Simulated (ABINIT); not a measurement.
Records of electronic-structure calculations.

### LuPd3 (Pm-3m): zone-centre phonons

The structure is cubic, space group Pm-3m (No. 221). Conventional cell: a = 4.015 Å, b = 4.015 Å, c = 4.015 Å, α = 90.00°, β = 90.00°, γ = 90.00°. Nearest to Lu lie 12 Pd at 2.84 Å. Nearest to Pd lie 4 Lu at 2.84 Å and 8 Pd at 2.84 Å. Farther neighbours are not listed.

* method: DFT PBEsol, scalar-relativistic, plane waves, PseudoDojo norm-conserving pseudopotentials
* program: ABINIT 10.8.3
* settings of one run: cutoff 46 Ha, 8×8×8 k-mesh, nonlocal form spherical harmonics, Gaussian occupations, smearing width 0.01 Ha, q point (0, 0, 0), tolvrs 1.00e-10
* notes: In doubt: a PseudoDojo file used here is known to give poor structures and forces, which bears on pressures, cells, forces and phonons. These are harmonic frequencies at zero temperature: anharmonic shifts and linewidths and thermal expansion are left out. Spin-orbit coupling is left out, which can matter for the heavy elements here. In a metal the frequencies hang on the k mesh and the smearing, most of all near Kohn anomalies. The runs are without spin polarisation, although the cell has an odd electron count or an open d or f shell, so a magnetic state was not tested.
* space group after relaxation: Pm-3m
* highest optical zone-centre mode (no LO-TO term): 184.7 cm⁻¹
* lowest optical zone-centre mode: 117.9 cm⁻¹
* imaginary optical modes at the zone centre (no q mesh in this session): none

At the PBEsol level the optical modes of LuPd3 (Pm-3m) at the zone centre run from 118 to 185 cm⁻¹. The base run prints -0.37 GPa, mostly the error of a finite basis; the relaxation, with a smoothed and higher cutoff, had brought the cell to rest.

Wall times in the study that this comes from, which may hold more runs than are used here (ABINIT, PBEsol, LuPd3, 4 atoms), on shared hosts:

| run | k-mesh | cutoff | hardware | wall time |
| --- | --- | --- | --- | --- |
| single point | 4×4×4 | 46 Ha | 10 MPI ranks of Arm Neoverse V1 | 27 s |
| relax cell and atoms | 8×8×8 | 56 Ha | 16 MPI ranks of Arm Neoverse V1 | 6.9 min |
| single point | 8×8×8 | 46 Ha | 16 MPI ranks of Arm Neoverse V1 | 83 s |
| zone-centre linear response | 8×8×8 | 46 Ha | 16 MPI ranks of Arm Neoverse V1 | 6.2 min |
| zone-centre analysis | 8×8×8 | 46 Ha | 1 thread of Arm Neoverse V1 | 0.5 s |

Each time is that of one step. Some steps read the files of earlier runs, which need not all be listed here.

[Hosts, paths, dates, database ids (printed as entryN), source tags and the programs' standing remarks are cut or masked in the printed files.]
